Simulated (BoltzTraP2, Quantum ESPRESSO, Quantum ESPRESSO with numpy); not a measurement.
**What limits the mobility in ZnSe (Stilleite)**

Aim: how strongly do carriers in ZnSe (Stilleite) couple to the lattice, and what mobility can be expected?

Method: DFT LDA, scalar-relativistic, plane waves, PseudoDojo norm-conserving pseudopotentials, in Quantum ESPRESSO 7.5.

**What experiment says.**

For ZnSe, zincblende (pure ZnSe, earlier work), “Phonon-based partition of (ZnSe-like) semiconductor mixed crystals on approach to their pressure-induced structural transition” (2020, arxiv:2008.07187) quotes earlier work: Raman mode (TO) about 207 cm⁻¹ [Literature Raman frequency quoted as a normalising parameter in the cross-section model].

### Step 1. The starting structure

It takes space group F-43m (No. 216, cubic). The conventional cell has a = 5.668 Å, b = 5.668 Å, c = 5.668 Å, α = 90.00°, β = 90.00°, γ = 90.00°. Nearest to Zn lie 4 Se at 2.45 Å. Nearest to Se lie 4 Zn at 2.45 Å. Farther neighbours and most contacts between anions are not listed.

As a file:

```cif
data_structure
_symmetry_space_group_name_H-M 'F-43m'
_symmetry_Int_Tables_number 216
_cell_length_a 5.6676
_cell_length_b 5.6676
_cell_length_c 5.6676
_cell_angle_alpha 90.000
_cell_angle_beta 90.000
_cell_angle_gamma 90.000
_cell_volume 182.05
loop_
_atom_site_label
_atom_site_type_symbol
_atom_site_symmetry_multiplicity
_atom_site_Wyckoff_symbol
_atom_site_fract_x
_atom_site_fract_y
_atom_site_fract_z
_atom_site_occupancy
Zn1 Zn 4 a 0.00000 0.00000 0.00000 1
Se1 Se 4 c 0.25000 0.25000 0.25000 1
```

### Step 2. Ground state

The self-consistent density of the unstrained cell, on which its band runs build.

scf.in reads:

```
&control
   calculation = 'scf'
   prefix = 'x'
   outdir = './tmp'
   pseudo_dir = './pseudo'
   tprnfor = .true.
   tstress = .true.
/
&system
   ibrav = 0
   nat = 2
   ntyp = 2
   ecutwfc = 86.0
   occupations = 'fixed'
   nbnd = 20
/
&electrons
   conv_thr = 1.0d-12
   mixing_beta = 0.7
   electron_maxstep = 100
/
ATOMIC_SPECIES
 Zn     65.3800  Zn.upf
 Se     78.9710  Se.upf
CELL_PARAMETERS angstrom
     0.000000000    2.833800000    2.833800000
     2.833800000    0.000000000    2.833800000
     2.833800000    2.833800000    0.000000000
ATOMIC_POSITIONS crystal
 Zn     0.000000000   0.000000000   0.000000000
 Se     0.750000000   0.750000000   0.750000000
K_POINTS automatic
 8 8 8 0 0 0
```

On the command line:

```sh
$ OMP_NUM_THREADS=1 mpirun -n 8 pw.x -nk 8 -in scf.in > scf.out
```

The program printed:

```text
Program PWSCF v.7.5

     This program is part of the open-source Quantum ESPRESSO suite
     for quantum simulation of materials; please cite
         "P. Giannozzi et al., J. Phys.:Condens. Matter 21 395502 (2009);
         "P. Giannozzi et al., J. Phys.:Condens. Matter 29 465901 (2017);
         "P. Giannozzi et al., J. Chem. Phys. 152 154105 (2020);
     in publications or presentations arising from this work. More details at

     Message from routine setup:
[...]
Total force =     0.000000     Total SCF correction =     0.000000

     Computing stress (Cartesian axis) and pressure

          total   stress  (Ry/bohr**3)                   (kbar)     P=      -35.05
  -0.00023826   0.00000000  -0.00000000          -35.05        0.00       -0.00
   0.00000000  -0.00023826  -0.00000000            0.00      -35.05       -0.00
  -0.00000000  -0.00000000  -0.00023826           -0.00       -0.00      -35.05

     Writing all to output data dir ./tmp/x.save/ :
     XML data file, charge density, pseudopotentials, collected wavefunctions

   JOB DONE.
[key lines of the parts left out:]
!    total energy              =    -660.30199036 Ry
convergence has been achieved in  11 iterations
```

The job ended after 8 s (8 MPI ranks of Arm Neoverse V1, shared host; peak memory 0.08 GiB; 63 s of CPU time).

This step gave:

- free energy: -8983.8662 eV
- energy per atom: -4491.9331 eV
- volume per atom: 22.76 Å³
- pressure: -3.505 GPa
- gap on the ground-state mesh: 1.030 eV

At this level the gap is 1.03 eV on the k-mesh of the self-consistent run, which can miss the band edges.

### Step 3. Curvature at the band edges

Central differences along 13 directions give the curvature at each extremum. Two step lengths are used, which the caption names.

bands.in reads:

```
&control
  verbosity = 'high'
   calculation = 'bands'
   prefix = 'x'
   outdir = './tmp'
   pseudo_dir = './pseudo'
/
&system
  nbnd = 26
   ibrav = 0
   nat = 2
   ntyp = 2
   ecutwfc = 86.0
   occupations = 'fixed'
/
&electrons
  diago_full_acc = .true.
  diago_thr_init = 1.0d-9
   conv_thr = 1.0d-12
   mixing_beta = 0.7
   electron_maxstep = 100
/
ATOMIC_SPECIES
 Zn     65.3800  Zn.upf
 Se     78.9710  Se.upf
CELL_PARAMETERS angstrom
     0.000000000    2.833800000    2.833800000
     2.833800000    0.000000000    2.833800000
     2.833800000    2.833800000    0.000000000
ATOMIC_POSITIONS crystal
 Zn     0.000000000   0.000000000   0.000000000
 Se     0.750000000   0.750000000   0.750000000
K_POINTS crystal
 106
   0.000000000  0.000000000  0.000000000 1
   0.000000000  0.003608106  0.003608106 1
   0.003608106  0.000000000  0.003608106 1
   0.003608106  0.003608106  0.000000000 1
   0.002551316  0.002551316  0.005102633 1
  -0.002551316  0.002551316  0.000000000 1
   0.002551316  0.005102633  0.002551316 1
  -0.002551316  0.000000000  0.002551316 1
      [... 98 more points cut here ...]
```

On the command line:

```sh
$ OMP_NUM_THREADS=1 mpirun -n 8 pw.x -nk 8 -in bands.in > bands.out
```

The program printed:

```text
[banner, memory and clock lines left out]
Program PWSCF v.7.5

     Atomic positions and unit cell read from directory:
     ./tmp/x.save/

     Message from routine setup:
     using ibrav=0 with symmetry is DISCOURAGED, use correct ibrav instead

     G-vector sticks info

     bravais-lattice index     =            0
     lattice parameter (alat)  =       7.5733  a.u.
     unit-cell volume          =     307.1384 (a.u.)^3
     number of atoms/cell      =            2
     number of atomic types    =            2
     number of electrons       =        36.00
[...]
k = 0.0051-0.0000 0.0000 (  4111 PWs)   bands (ev):

[...]
19.5827  20.9623

          k =-0.0000 0.0051 0.0000 (  4111 PWs)   bands (ev):

[...]
19.5827  20.9623

          k = 0.0000-0.0000 0.0051 (  4111 PWs)   bands (ev):

[...]
19.5827  20.9623

     [... levels at further points cut ...]
          k = 0.0110-0.0110-0.0110 (  4111 PWs)   bands (ev):

[...]
-38.9937  -5.2527   1.4175   1.4177   1.4177   1.7785   1.7785   8.0198
     8.0636   8.0636   9.1382  13.7823  13.7913  13.7913  17.7323  19.5521
    19.5521  20.9418

     XML data file, pseudopotentials, collected wavefunctions
```

It took 15 s on 8 MPI ranks; peak memory 0.09 GiB; 1.9 min of CPU time.

This step gave:

```yaml
gap: 1.030 eV
least_direct_gap_at_the_extrema: 1.030 eV
```

Principal masses from central differences at 0.008 and 0.03 1/Å; none where several bands meet, where no mass tensor could be fitted or where the gap at the point is too small for a parabola; 0.04 and 0.08 1/Å away from Γ, where the plane-wave count jumps with k. Band extrema:

```
      band  point  k1  k2  k3  valleys in the zone  degeneracy  E - E_VBM (eV)  direct gap there (eV)  m1 (m_e)  m2 (m_e)  m3 (m_e)  DOS mass of one valley (m_e)  conductivity mass (m_e)  non-parabolicity (1/eV)
conduction      Γ   0   0   0                    1           1            1.03                   1.03    0.0784    0.0784    0.0784                        0.0784                   0.0784                     0.98
   valence      Γ   0   0   0                    1           3               0                   1.03         -         -         -                             -                        -                        -
```

The refined gap is 1.030 eV, within a few meV of the value on the ground-state mesh. The valence top is threefold here, which spin–orbit coupling would split.

### Step 4. Deformation potentials

Levels of different cells share no zero. Differences between bands need none; single edges are taken against the potential at the nuclei and a deep semicore band.

This step: DFT LDA, scalar-relativistic, plane waves, PseudoDojo norm-conserving pseudopotentials (Quantum ESPRESSO with numpy post-processing).

Numbers from this step:

```
bulk modulus                            : 57 GPa
conduction volume potential             : -6.286 eV, from the deepest semicore band
valence volume potential                : -2.308 eV, from the deepest semicore band
C11                                     : 85.6 GPa
C12                                     : 42.5 GPa
C44                                     : 41.1 GPa
shear deformation potential b           : -1.241 eV (Bir-Pikus, valence band at Γ)
shear deformation potential d           : -3.143 eV (Bir-Pikus, valence band at Γ)
effective acoustic potentials           : 6.29, 5 eV, electrons and holes, as the scattering model takes them: the volume part, with a shear part where a uniaxial potential or b and d were obtained; below cubic symmetry the r.m.s. over the strain directions that were run, each counted once
volume deformation potential of the gap : -3.978 eV, dE_gap/dlnV
pressure coefficient of the gap         : 69.8 meV/GPa
```

Central differences at +-0.01; hydro per unit volume strain; trig: xy = yz = xz; mean over a degenerate set; potential at the nuclei: smooth potential under a Gaussian of 0.2 Å, mean over atoms; neither reference gives absolute potentials. Deformation, by row:

```
strain        band  point  kx (Å⁻¹)  ky (Å⁻¹)  kz (Å⁻¹)  dE/d(strain), from the electrostatic potential at the nuclei (eV)  the same from the deepest semicore band (eV)  lowest branch less the mean (eV)  highest branch less the mean (eV)
 hydro  conduction      Γ         0         0         0                                                             -6.153                                        -6.286                                 -                                  -
 hydro     valence      Γ         0         0         0                                                             -2.175                                        -2.308                                 0                                  0
    zz  conduction      Γ         0         0         0                                                             -6.153                                        -6.286                                 -                                  -
    zz     valence      Γ         0         0         0                                                             -2.174                                        -2.307                            -2.482                              1.241
  trig  conduction      Γ         0         0         0                                                             -0.108                                        -0.106                                 -                                  -
  trig     valence      Γ         0         0         0                                                              0.028                                          0.03                            -10.89                              5.444
```

One per cent more volume, by uniform scaling, moves the gap of 1.03 eV by -40 meV.

### Step 5. Zone-centre phonons and dielectric response

Polar scattering is set by the two dielectric constants and the longitudinal optical modes, which linear response at the zone centre gives.

This step: DFT LDA, scalar-relativistic, plane waves, PseudoDojo norm-conserving pseudopotentials (Quantum ESPRESSO 7.5).

ph.in reads:

```
phonons
&inputph
   prefix = 'x'
   outdir = './tmp'
   fildyn = 'g.dyn'
   tr2_ph = 1.0d-16
   epsil = .true.
/
0.000000000 0.000000000 0.000000000
```

scf.in is that of step 2.

On the command line:

```sh
$ OMP_NUM_THREADS=1 mpirun -n 8 ph.x -nk 8 -in ph.in > ph.out
```

The program printed:

```text
[banner, memory and clock lines left out]
Program PHONON v.7.5

     ./tmp/x.save/

     IMPORTANT: XC functional enforced from input :
     Exchange-correlation= PW
                           (   1   4   0   0   0   0   0)
     Any further DFT definition will be discarded
     Please, verify this is what you really want

     G-vector sticks info

     Reading collected, re-writing distributed wavefunctions in ./tmp/

     Number and degeneracy of irreps per q-point
       N         xq(1)         xq(2)         xq(3)   N irreps
[...]
freq (    1) =       0.082769 [THz] =       2.760872 [cm-1]
     freq (    2) =       0.082769 [THz] =       2.760872 [cm-1]
     freq (    3) =       0.082769 [THz] =       2.760872 [cm-1]
     freq (    4) =       5.973596 [THz] =     199.257722 [cm-1]
     freq (    5) =       5.973596 [THz] =     199.257722 [cm-1]
     freq (    6) =       5.973596 [THz] =     199.257722 [cm-1]
 **************************************************************************

     Mode symmetry, T_d (-43m)  point group:

     freq (   1-   3) =          2.8  [cm-1]   --> T_2  G_15 P_4   I+R
     freq (   4-   6) =        199.3  [cm-1]   --> T_2  G_15 P_4   I+R
```

Run time: 3.5 min. Hardware: 8 MPI ranks; peak memory 0.28 GiB; 28 min of CPU time.

Numbers from this step:

| Quantity | Value |
| --- | --- |
| Γ frequencies | 2.76, 2.76, 2.76, 199.3, 199.3, 199.3 cm⁻¹ (negative: imaginary), no sum rule, no LO-TO term |
| Γ symmetry | T_2 G_15 P_4 I+R, T_2 G_15 P_4 I+R, T_2 G_15 P_4 I+R, T_2 G_15 P_4 I+R, T_2 G_15 P_4 I+R, T_2 G_15 P_4 I+R |

ε∞:

```
9.04 0.00 0.00
0.00 9.04 0.00
0.00 0.00 9.04
```

Born charge (rows field, columns displacement), before the sum rule (e), principal values of the symmetric part by kind of site:

```
atom  atoms with these values    low  middle   high   mean
 Zn1                        1   2.07    2.07   2.07   2.07
 Se2                        1  -2.13   -2.13  -2.13  -2.13
```

In full for Se2:

```
-2.13  0.00  0.00
 0.00 -2.13  0.00
 0.00  0.00 -2.13
```

Normalised displacements of the dynamical-matrix file; no sum rule. The modes at Γ (shares of kinetic energy by element, %):

```
mode  frequency (cm⁻¹)          symmetry  Zn %  Se %
   1               2.8  T_2 G_15 P_4 I+R    45    55
   2               2.8  T_2 G_15 P_4 I+R    45    55
   3               2.8  T_2 G_15 P_4 I+R    45    55
   4             199.3  T_2 G_15 P_4 I+R    55    45
   5             199.3  T_2 G_15 P_4 I+R    55    45
   6             199.3  T_2 G_15 P_4 I+R    55    45
```

Displacements in mode 4 (199.3 cm⁻¹), the largest set to 1:
```
Zn1 -0.07  1.00  0.00
Se2  0.06 -0.83  0.00
```

The sum of the Born charges reaches 0.06 e in its largest component instead of zero, a small numerical miss.

### Step 6. Modes, infrared intensities and the static constant

The dynamical matrix is diagonalised with the sum rule, and the modes' dipoles give the ionic part of the static constant.

dynmat.in reads:

```
&input
   fildyn = 'g.dyn'
   asr = 'simple'
   fileig = 'dynmat.eig'
   lperm = .true.
/
```

On the command line:

```sh
$ dynmat.x -in dynmat.in > dynmat.out
```

The program printed:

```text
[banner, memory and clock lines left out]
Program DYNMAT v.7.5

     Reading Dynamical Matrix from file g.dyn
     ...Force constants read
     ...epsilon and Z* read
     A direction for q was not specified:TO-LO splitting will be absent

     Polarizability (A^3 units)
     multiply by 0.271830 for Clausius-Mossotti correction
        29.106117    0.000000    0.000000
        -0.000000   29.106117   -0.000000
        -0.000000   -0.000000   29.106117

     IR activities are in (D/A)^2/amu units

# mode   [cm-1]    [THz]      IR
    1     -0.00   -0.0000    0.0000
    2      0.00    0.0000    0.0000
    3      0.00    0.0000    0.0000
    4    199.24    5.9731    2.8460
    5    199.24    5.9731    2.8460
    6    199.24    5.9731    2.8460

Electronic dielectric permittivity tensor (relative, adimensional)
[...]
... with zone-center polar mode contributions
[...]
0.000000   12.396024    0.000000
        -0.000000    0.000000   12.396024
```

It took 0.46 s on 1 thread; peak memory 0.28 GiB.

Numbers from this step:

| Property | Result |
| --- | --- |
| frequencies | 0, 0, 0, 199.2, 199.2, 199.2 cm⁻¹ |

Unit eigenvectors of the mass-weighted matrix after the sum rule; no LO-TO term. Modes at Γ, with each element's share of the kinetic energy:

```
mode  frequency (cm⁻¹)          symmetry  Zn %  Se %
   1               0.0  T_2 G_15 P_4 I+R    45    55
   2               0.0  T_2 G_15 P_4 I+R    45    55
   3               0.0  T_2 G_15 P_4 I+R    45    55
   4             199.2  T_2 G_15 P_4 I+R    55    45
   5             199.2  T_2 G_15 P_4 I+R    55    45
   6             199.2  T_2 G_15 P_4 I+R    55    45
```

Each mode apart, no LO-TO term. Lines of the infrared spectrum (strongest = 100):

```
position (cm⁻¹)  lines merged             label  IR intensity, relative
            199             3  T_2 G_15 P_4 I+R                     100
```

ε₀ (ions relaxed, fixed cell):

```
12.40  0.00  0.00
 0.00 12.40  0.00
 0.00  0.00 12.40
```

The highest mode in this list at Γ, 199.2 cm⁻¹, has its largest share on Zn (55 % of the kinetic energy). The strongest infrared line lies at 199 cm⁻¹ (T_2 G_15 P_4 I+R).

### Step 7. Zone-centre modes with the field of longitudinal waves

dynmat.in reads:

```
&input
   fildyn = 'g.dyn'
   asr = 'simple'
   fileig = 'dynmat.eig'
   q(1) = 1.0
   q(2) = 0.0
   q(3) = 0.0
/
```

On the command line:

```sh
$ dynmat.x -in dynmat.in > dynmat.out
```

The program printed:

```text
[banner, memory and clock lines left out]
Program DYNMAT v.7.5

     Reading Dynamical Matrix from file g.dyn
     ...Force constants read
     ...epsilon and Z* read

     Polarizability (A^3 units)
     multiply by 0.271830 for Clausius-Mossotti correction
        29.106117    0.000000    0.000000
        -0.000000   29.106117   -0.000000
        -0.000000   -0.000000   29.106117

     IR activities are in (D/A)^2/amu units

# mode   [cm-1]    [THz]      IR
    1     -0.00   -0.0000    0.0000
    2     -0.00   -0.0000    0.0000
    3      0.00    0.0000    0.0000
    4    199.24    5.9731    2.8460
    5    199.24    5.9731    2.8460
    6    233.36    6.9959    2.8460
```

Elapsed: 0.46 s, on 1 thread; peak memory 0.28 GiB.

This step gave:

```
frequencies : 0, 0, 0, 199.2, 199.2, 233.4 cm⁻¹
```

(Part 1 of 2 ends here.)

[Launcher and loader lines and one remark on files are left out of these logs.]

[Logs are printed without paths, hosts, clocks, repeated set-up lines and the standing remarks that a program may print on its own settings, such as how far it seeks lower states.]

[Hosts, paths, dates, database ids (printed as entryN), source tags and the programs' standing remarks are cut or masked in the printed files.]
